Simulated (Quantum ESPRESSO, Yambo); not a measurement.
Two runs on GaN (F-43m).

```cif
data_structure
_symmetry_space_group_name_H-M 'P 1'
_symmetry_Int_Tables_number 1
_cell_length_a 3.1869
_cell_length_b 3.1869
_cell_length_c 3.1869
_cell_angle_alpha 60.000
_cell_angle_beta 60.000
_cell_angle_gamma 60.000
_cell_volume 22.89
loop_
_atom_site_label
_atom_site_type_symbol
_atom_site_fract_x
_atom_site_fract_y
_atom_site_fract_z
_atom_site_occupancy
Ga1 Ga 0.00000 0.00000 0.00000 1
N2 N 0.75000 0.75000 0.75000 1
```

The cell and positions are those that the Materials Project relaxed with its own functionals (PBE, PBE+U or r2SCAN), kept fixed. This is not the form that GaN usually takes at ambient conditions.

The first (Yambo, G0W0 on PBE, norm-conserving files, 4×4×4 mesh, 108 bands, screening to 210.9 eV, Godby-Needs plasmon pole) moved the gap on the mesh from 1.75 eV to 2.56 eV.

What gap does the second give (Yambo, evGW0 on PBE, norm-conserving files, 4×4×4 mesh, 108 bands, screening to 210.9 eV, Godby-Needs plasmon pole, carried to self-consistency)?

2.68 eV, that is +0.12 eV from the first. Updating the levels in G widens the gap a little.

The 4×4×4 mesh is coarse for this cell, which bears on the long-range parts of exchange and screening.

The many-body steps are scalar-relativistic: spin-orbit coupling is not in them.

Measured cost of this study's runs, whether or not they are used above (PBE, GaN, 2 atoms, cutoff 104 Ry), all on 8 MPI ranks of Intel Xeon Platinum 8375C at 2.90GHz (Ice Lake), shared host:

| program | run | k-mesh | bands | wall time |
| --- | --- | --- | --- | --- |
| Quantum ESPRESSO's pw.x | SCF | 8×8×8 | – | 7.9 s |
| Quantum ESPRESSO's pw.x | states at fixed density | 4×4×4 | 108 | 5.3 s |

Each time is that of one step. Some steps read the files of earlier runs, which need not all be listed here.

[Paths, hosts, dates, memory and timing lines, banners, echoed tables and standing remarks are left out of the program output.]

[Logs are printed without paths, hosts, clocks, repeated set-up lines and the standing remarks that a program may print on its own settings, such as how far it seeks lower states.]

[Runs of the session that timed out or met a known fault of the program may be left out.]

[Hosts, paths, dates, database ids (printed as entryN), source tags and the programs' standing remarks are cut or masked in the printed files.]

[This study's Quantum ESPRESSO runs used version 7.5.]
